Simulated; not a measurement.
# Charge state +1 of V_Mg in MgS (F-43m), part 2 of 2

Wanted: the geometry of V_Mg at charge +1 in MgS (F-43m), and the states that it brings. We take a cell of 54 host atoms with 1 Mg taken out.

Plane-wave PAW DFT, r2SCAN; relaxation and single points of a defect supercell at fixed charge in a uniform background.

So far: Set-up; Relaxation, r2SCAN.

## (3) Single point on the relaxed structure

Level of this step: plane-wave PAW DFT, r2SCAN; single point of a charged defect supercell on the structure relaxed with r2SCAN; PAW set soft_1.

The relaxed structure is kept and the sampling changed to a 2×2×2 shifted mesh. This run also reports how far each state near the gap is spread, and the spin density at the nuclei.

The sampling is now a 2×2×2 shifted mesh.

qp1_M3.point/input.yaml reads:

```yaml
crystal:
  checkpoint: "../qp1_M3.relax.run"
  host: checkpoint
total_charge: 1
basis:
  ecutwfc: 500
  xc_grid: 2
hamiltonian:
  xc: r2scan
  pseudopotentials: { kind: paw, paw: { folder: soft_1 } }
kpoints:
  mp_grid: { grid: [2, 2, 2], shift: [0.5, 0.5, 0.5] }
magnetization:
  spin_polarized: true
  initial_magnetization: 3
  spin_locking: { lock_magnetization: hard }
scf:
  occupations: { method: fermi_dirac, width: 0.01 }
  max_iter: 60
output:
  forces: true
  eigenvalues: true
  charged_corrections:
    epsilon: 4.14
    static_epsilon: 6.73
    defect_position: [0.333333, 0.666667, 0.666667]
  eigenstates: { localisation: true }
  populations: true
  efg: {}
  band_densities: [{ bands: [v1, v1] }, { bands: [c1, c1] }]
  write_density: true
  write_potential: true
  volumetric_format: npy
  elf: true
checkpoint:
  read: "../qp1_M3.relax.run"
  write: "../qp1_M3.point.run"
  compress: false
  write_wavefunctions: false
  write_every: 100000
```

Run with:

```
$ dft run input.yaml --threads 4 --pin off --max-ram 15073MiB --backend cpu --events-out ev --progress --plain --runs-dir out
```

Numbers of over 12 decimals in the logs are rounded to 6 here.

The program printed:

```text
[...]
crystal.checkpoint: the structure is that of <dir>, a `relax` run, at its step 5: its result, under r2scan at a charge of 1 e; 53 atoms read, 0 with a starting moment; crystal.structure_sha256 for this input is
[...]
Crystal: 53 atoms, lattice volume = 1226.153 Å³
Basis set: ecut = 500 eV, 30923 PW (Γ), exchange–correlation on 180×180×180 points (8 copies of the dense FFT grid, shifted against one another)
Bands: 265, of which v1, the nominal top of the filled ones, is band 211 counted from 1 (210 counted from 0)
Symmetry: 1 space group operations
[...]
k-points: 4 of 8 (time reversal used)
[...]
Stability of the state it starts from, as read at its close in the collinear treatment: not read, because the mixer in use, unlike msr1, does not test its closes by its own steps (another_mixer); its run was given moments
Starting moments: Σ|m| = 3 μB on 53 of 53 sites; this step starts from the density that it was given
[...]
SCF iter  14: F=-74628.666383 eV  HF=-74628.666383 eV  |F-HF|=4.99e-9  |Δ(HF+E_count)|=   6.01e-9  Δρ=1.25e-6 (↑1.06e-6 ↓1.25e-6)  dr2=8.22e-8  dr2_τ=3.81e-10  dr2_m=9.69e-10  M=3.000 μB ∫|m|=3.303 μB  ethr=2.38e-11  ⟨swp⟩=13.1  Hψ=14595  notcnv=0
SCF 1 converged in 14 iterations: F = -74628.666383 eV  dr2 = 8.22e-8
[...]
this state was not tested for a lower state beside it, because the mixer in use, unlike msr1, does not test its closes by its own steps (another_mixer; see scf.mixing.algorithm and scf.lower_state_search)
SCF converged after 14 iterations
Magnetization: 3.0000 μB (212.0000 up, 209.0000 down)
Absolute magnetization: 3.2982 μB (∫|ρ↑−ρ↓|, with the PAW one-centre terms)
[...]
Per-site moments (μB) at R_I (Å): [(3.2162159933706033e-6, 1.008001), (0.000440886, 1.004238), (2.357286401994336e-6, 1.008340), [... 50 left out ...]
Free energy (F): -74628.666383 eV
[...]
Internal energy: -74628.666383 eV  (E = F + TS)
E sigma→0 (E₀):  -74628.666383 eV
Entropy (-TS):   -0.000000 eV (-0.000 meV/atom)
Fermi energy:    2.870968 (↑ 4.864975, ↓ 2.870968) eV
[...]
--- Forces (eV/Å), atoms counted from 1 ---
  atom   1  Mg     0.00426049     0.00472157     0.00524198
  atom   2  S     -0.00198886    -0.00803641    -0.00641705
  [... 15 atoms left out ...]
  atom  18  S      0.00121555    -0.00361407    -0.00420351
  [... 2 atoms left out ...]
  atom  21  Mg    -0.00852863    -0.00932065     0.03201443
  [... 3 atoms left out ...]
  atom  25  Mg    -0.00644855     0.03362282    -0.01054113
  [... 3 atoms left out ...]
  atom  29  Mg    -0.00036840    -0.01364579    -0.00045463
  atom  30  S     -0.00465093     0.00020380    -0.00614759
  [... 2 atoms left out ...]
  atom  33  Mg    -0.00123590    -0.00234470    -0.01487417
  atom  34  S     -0.00226298    -0.00444388     0.00257785
  atom  35  S     -0.03381071    -0.03730179    -0.03617242
  [... 10 atoms left out ...]
  atom  46  Mg    -0.01007090     0.03556447    -0.00780565
  [... 3 atoms left out ...]
  atom  50  Mg    -0.00864824    -0.00736549     0.03337856
  [... 3 atoms left out ...]
  max |Σ_I F_I| component: 1.96e-2 eV/Å
--- PAW observables at the nuclei: V_zz in 10²¹ V/m², potentials from the cell's mean, atoms counted from 1 ---
  [... 34 lines on atoms farther from the defect left out ...]
  atom  18  S  V_zz =   +17.236929   η = 0.0009   by run symmetry: allowed
            electrostatic potential = -1629.268123 V   contact ρ = 19868.647868 e/Å³   contact ρ_s (e/Å³): all electrons +0.855092, valence +0.724226
  [... 4 lines on atoms farther from the defect left out ...]
  atom  21  Mg V_zz =    +0.606967   η = 0.2622   by run symmetry: allowed
[...]
atom  25  Mg V_zz =    +0.602297   η = 0.2639   by run symmetry: allowed
[...]
atom  29  Mg V_zz =    +0.615927   η = 0.1765   by run symmetry: allowed
[...]
atom  30  S  V_zz =   +17.169875   η = 0.0012   by run symmetry: allowed
[...]
atom  33  Mg V_zz =    +0.621090   η = 0.1723   by run symmetry: allowed
[...]
atom  34  S  V_zz =   +17.215612   η = 0.0011   by run symmetry: allowed
[...]
atom  35  S  V_zz =   +18.841754   η = 0.0004   by run symmetry: allowed
[...]
atom  46  Mg V_zz =    +0.603775   η = 0.2769   by run symmetry: allowed
[...]
atom  50  Mg V_zz =    +0.605094   η = 0.2682   by run symmetry: allowed
[...]
--- Charged-cell corrections in eV (Makov–Payne, q = +1.000 e, ε = 4.140 of the electrons, 6.730 with the ions) ---
[...]
E_corr1          = +0.469295  (monopole, q²α_M/2εL)
  F Makov-Payne    = n/a  (the rows are of the electrons' constant alone; dft place-levels tells what screens the charge)
[...]
--- Band table (eV; the first three rows and the last of 8) ---
[...]
[... further k-points left out ...]
--- Löwdin populations: 53 sites ---
  site symbol       q [e]    m [muB]
     0     Mg      8.5599    -0.0000
     1      S      7.3138     0.0007
  [... 15 atoms left out ...]
    17      S      6.9141     0.6379
  [... 2 atoms left out ...]
    20     Mg      8.5580    -0.0043
  [... 3 atoms left out ...]
    24     Mg      8.5581    -0.0043
  [... 3 atoms left out ...]
    28     Mg      8.5584    -0.0043
    29      S      6.9155     0.6356
  [... 2 atoms left out ...]
    32     Mg      8.5584    -0.0043
    33      S      6.9145     0.6371
    34      S      6.8782     0.6963
  [... 10 atoms left out ...]
    45     Mg      8.5581    -0.0043
  [... 3 atoms left out ...]
    49     Mg      8.5581    -0.0043
  [... 3 atoms left out ...]
  spilling = 0.006877 (of n_electrons = 421.000000)
--- Band densities, each state counted as filled ---
  window                                       electrons  max residual (eV)  cut levels
  bands: [v1, v1]                    1.000000 + 1.000000             2.5e-5           1
  bands: [c1, c1]                    1.000000 + 1.000000             2.1e-5           1
```

Wall time 6.2 min (4 threads of Arm Neoverse V2, shared host); peak memory 8.1 GiB; 24 min of CPU time.

In the SCF lines HF is the Harris–Foulkes energy and dr2 the Hartree energy of the density residual, in eV; the loop may stop once dr2 is under the threshold and the program's other checks hold. Hψ counts applications of the Hamiltonian.

Under r2SCAN at a 2×2×2 shifted mesh the largest force component on this structure is 0.05 eV/Å.

States next to the filling edge at the first k-point, on the run's own zero (eigenstates.tsv). The participation number counts the atoms that a state is spread over, of 53; bands count from 0.

| spin | band | energy (eV) | occupation | participation | largest share on | share |
| --- | --- | --- | --- | --- | --- | --- |
| down | 203 | 2.380 | 1.00 | 28.2 | S41 | 0.07 |
| down | 204 | 2.432 | 1.00 | 30.8 | S45 | 0.05 |
| down | 205 | 2.432 | 1.00 | 30.7 | S53 | 0.06 |
| down | 206 | 2.450 | 1.00 | 6.6 | S30 | 0.21 |
| down | 207 | 2.567 | 1.00 | 28.3 | S2 | 0.06 |
| down | 208 | 2.567 | 1.00 | 28.3 | S43 | 0.05 |
| down | 209 | 3.337 | 0.00 | 2.4 | S35 | 0.64 |
| down | 210 | 3.367 | 0.00 | 3.5 | S30 | 0.47 |
| down | 211 | 3.369 | 0.00 | 3.5 | S18 | 0.45 |
| down | 212 | 7.196 | 0.00 | 51.9 | Mg11 | 0.02 |
| down | 213 | 7.664 | 0.00 | 49.8 | Mg36 | 0.03 |
| up | 206 | 2.337 | 1.00 | 27.7 | S10 | 0.08 |
| up | 207 | 2.337 | 1.00 | 27.7 | S10 | 0.08 |
| up | 208 | 2.405 | 1.00 | 32.2 | S37 | 0.05 |
| up | 209 | 2.405 | 1.00 | 32.2 | S37 | 0.05 |
| up | 210 | 2.560 | 1.00 | 28.9 | S43 | 0.06 |
| up | 211 | 2.560 | 1.00 | 28.8 | S2 | 0.06 |
| up | 212 | 7.163 | 0.00 | 52.0 | Mg11 | 0.02 |
| up | 213 | 7.642 | 0.00 | 49.9 | Mg9 | 0.03 |
| up | 214 | 7.654 | 0.00 | 48.3 | Mg15 | 0.03 |
| up | 215 | 7.654 | 0.00 | 48.3 | Mg27 | 0.03 |
| up | 216 | 8.043 | 0.00 | 45.2 | Mg15 | 0.04 |

Under r2SCAN at the first k-point of a 2×2×2 shifted mesh, the highest filled state is spin down, spread over 28 of 53 atoms, and the lowest empty one, 0.77 eV above it, is spin down, spread over 2 of 53 atoms.

Löwdin populations of the atoms near the centre, and their excess over far atoms of the same element, which can also hold differences between inequivalent host sites (the log counts sites from 0):

```csv
atom,distance from the centre (Å),electrons,excess
S34,2.66,6.915,-0.377
S30,2.66,6.915,-0.376
S18,2.67,6.914,-0.377
S35,2.79,6.878,-0.413
Mg50,4.04,8.558,-0.003
Mg46,4.04,8.558,-0.003
Mg33,4.04,8.558,-0.002
Mg21,4.04,8.558,-0.003
```

The largest moments in the atoms' spheres: S35 0.45, S18 0.41, S34 0.41, S30 0.41, S53 0.06, S32 0.06 μB.

Contact couplings A = (2/3) μ0 ge μB gN μN ρs / (2S h), for each element's most abundant magnetic isotope:

```csv
atom,isotope,distance from the centre (Å),contact spin density (e/Å³),A (MHz)
S35,33S,2.79,0.902,15.3
S18,33S,2.67,0.855,14.5
S34,33S,2.66,0.854,14.5
S30,33S,2.66,0.854,14.5
S53,33S,6.18,0.162,2.8
S32,33S,6.16,0.161,2.7
S24,33S,6.17,0.161,2.7
S41,33S,6.17,0.142,2.4
S49,33S,6.17,0.141,2.4
S20,33S,6.17,0.141,2.4
```

Spin density in the ac plane at fractional y = 0.667, through the centre, with atoms of Mg within 0.45 Å of it.

Ten even steps from '0' (-0.005 e/Å³) to '9' (0.079 e/Å³), each cell a mean:
```
0000000000000000000000000000000000
0000000000000000000000000000000000
0000000000000000110000000000000011
1001211000112200111000000000000011
1003652100013663001000011001100001
0003995210012588400000001100110000
0001475310001246520000001100011000
0000122210000012221000000000000000
0000001100000000110000000000000000
0000000000001100000000000000000000
0000000000112221100000000000000000
0000000000113675210000000000000000
0000000000012699521000000000000000
0000000000000134210000000000000000
0000000000000000000000000000000000
0000000000000001111000000000000000
0000000000000000111100000000000000
0000000000000000000000000000000000
0000000000000110000000001000000000
0000000000000111100000011100000000
0000000000000001100000001100000000
0000000000000110000000000000110000
0000000000000111100000000001111000
0000000000000001100000000000110000
```
Columns run along a (12.0 Å), rows up along c (12.0 Å). Atoms in or near the plane, at fractional coordinates: Mg at (0.00, 0.01), Mg at (0.00, 0.33), Mg at (0.00, 0.66), Mg at (0.33, 0.01), Mg at (0.33, 0.33), Mg at (0.67, 0.00), Mg at (0.67, 0.33), Mg at (0.68, 0.66).

Valence density in the ac plane at fractional y = 0.667, through the centre, with atoms of Mg within 0.45 Å of it. It is the smooth field of the valence electrons, not physical close to the nuclei.

Ten steps, logarithmic in the rise over the least value, from '0' (0 e/Å³) to '9' (22 e/Å³), each cell a mean:
```
8730000000477300000003786100000016
2210000000012100000000132100000000
1111000000001111000000011110000000
1222100000001122110000012221000000
1222210000000122221000012232110000
1122211000000012221100011233211000
3112211000000001111113531122211135
9611100000000000000016996111111169
9730000000000000000003797300000037
3310000000000000000000133100000001
1111000000000000000000011110000000
1122110000000111000000012221100000
1223221000001122110000012232110000
1123322100001222221000011233211000
4112222113552122221114541122211146
9621111114997211111116995111111159
9730000001688400000003797200000026
2310000000023100000000133100000000
1111000000001110000000011110000000
1122110000011221100000012221000000
1223221000011232210000012232110000
1123322100111223221000012233211000
5212222114763112221125641122211147
9721111114998311111127994111111159
```
Columns run along a (12.0 Å), rows up along c (12.0 Å). Atoms in or near the plane, at fractional coordinates: Mg at (0.00, 0.01), Mg at (0.00, 0.33), Mg at (0.00, 0.66), Mg at (0.33, 0.01), Mg at (0.33, 0.33), Mg at (0.67, 0.00), Mg at (0.67, 0.33), Mg at (0.68, 0.66).

ELF in the ac plane at fractional y = 0.667, through the centre, with atoms of Mg within 0.45 Å of it. It is the smooth field of the valence electrons, not physical close to the nuclei.

Ten even steps from '0' (0.01) to '9' (0.87), each cell a mean:
```
3310245410233201344201323113443102
1100001100001111100000011000000001
7776410000146787520002466664200025
8999863000158999874102689998630026
8999986200036899998411589999973015
5999997410013689999610159999995101
1379987520000357899502213899995022
2215776410000013567303222258885132
2310232100000000122101323103443013
1100000000000000000000012000000000
5555531000134443100003555554200014
8999975100257887641003689998730025
8999998510268999986102689999973014
4899999710027999999300159999995100
2279999712322699999402213899995123
2215888612222148888513222268885122
2320244410223202455301223113443112
1100000000011100011000011000000000
5666520001355565310002455554200014
8999974101479999852002689998730025
8999998510279999986201589999973014
4899999710026999998300159999995000
2269999712321489999312213899995123
2215888712213137888313222268885122
```
Columns run along a (12.0 Å), rows up along c (12.0 Å). Atoms in or near the plane, at fractional coordinates: Mg at (0.00, 0.01), Mg at (0.00, 0.33), Mg at (0.00, 0.66), Mg at (0.33, 0.01), Mg at (0.33, 0.33), Mg at (0.67, 0.00), Mg at (0.67, 0.33), Mg at (0.68, 0.66).

From the caveats of place-levels on the r2SCAN run of this state at a 2×2×2 shifted mesh, each cut to its opening words:

- charge +1 (3 μB): its alignment with the host at atomic sites is doubtful: the mean over the far sites moves by -0.1528 eV from their farther parts to their nearer, more than [...]
- charge +1 (3 μB): flagged: stability check not made

## (4) What came out

| Property | Result |
| --- | --- |
| charge | +1 |
| total moment | 3.00 μB, locked in the input |
| energy gained in the first finished relaxation of this state as set up | 0.85 eV, from the randomly displaced start |
| largest displacement from the ideal sites | 0.33 Å |
| atoms nearest to the centre | S 2.66, S 2.66, S 2.67, S 2.79, Mg 4.04, Mg 4.04, Mg 4.04, Mg 4.04, Mg 4.04, Mg 4.05, Mg 4.05, Mg 4.05, Mg 4.05, Mg 4.08 Å |
| correction by place-levels, image charge and alignment (r2SCAN) | 0.02 eV |
| highest filled state at the first k-point | spin down, spread over 28 of 53 atoms |
| lowest empty state at the first k-point | 0.77 eV above it, spin down, spread over 2 of 53 atoms |
| largest moment in an atom's sphere | 0.45 μB on S35; 3 others come within a tenth of that |
| largest contact hyperfine coupling | 15.3 MHz (33S, S35) |

**Reading.** At charge +1 the cell relaxes by 0.85 eV from its start (a figure that depends in part on that start) in its first finished relaxation; after the last one (r2SCAN) atoms stand up to 0.33 Å from the ideal sites; at the first k-point the highest filled state is spread over 28 of 53 atoms and the lowest empty one lies 0.77 eV above it. place-levels (r2SCAN) holds charge +1 at 3 μB (lowest) and 1 μB (0.06 eV over the lowest), and puts (+1/0) at 0.27 eV above the valence top, with a gap of 4.14 eV. The energy fell by 0.849 eV from the randomly displaced start; against the sites as typed, S35 ends farthest off, by 0.33 Å, once the mean shift is taken out. Against a neutral run at the same places, place-levels reads the difference in charge as narrow (0.99 Å where it is widest against the cell, wide from 1.70 Å); the carrier so read can be that of either run. What this leaves open: r2SCAN makes the gap too small and tends to spread out bound carriers.

[Logs are printed without paths, hosts, clocks, repeated set-up lines and the standing remarks that a program may print on its own settings, such as how far it seeks lower states.]

[Hosts, paths, dates, database ids (printed as entryN), source tags and the programs' standing remarks are cut or masked in the printed files.]

[A defect's name tells the site on which it was built; relaxed atoms can leave that site.]

[For some hosts the program warned that the k-mesh of the response run may be too coarse for force constants and the static dielectric constant; such warnings are not shown here.]
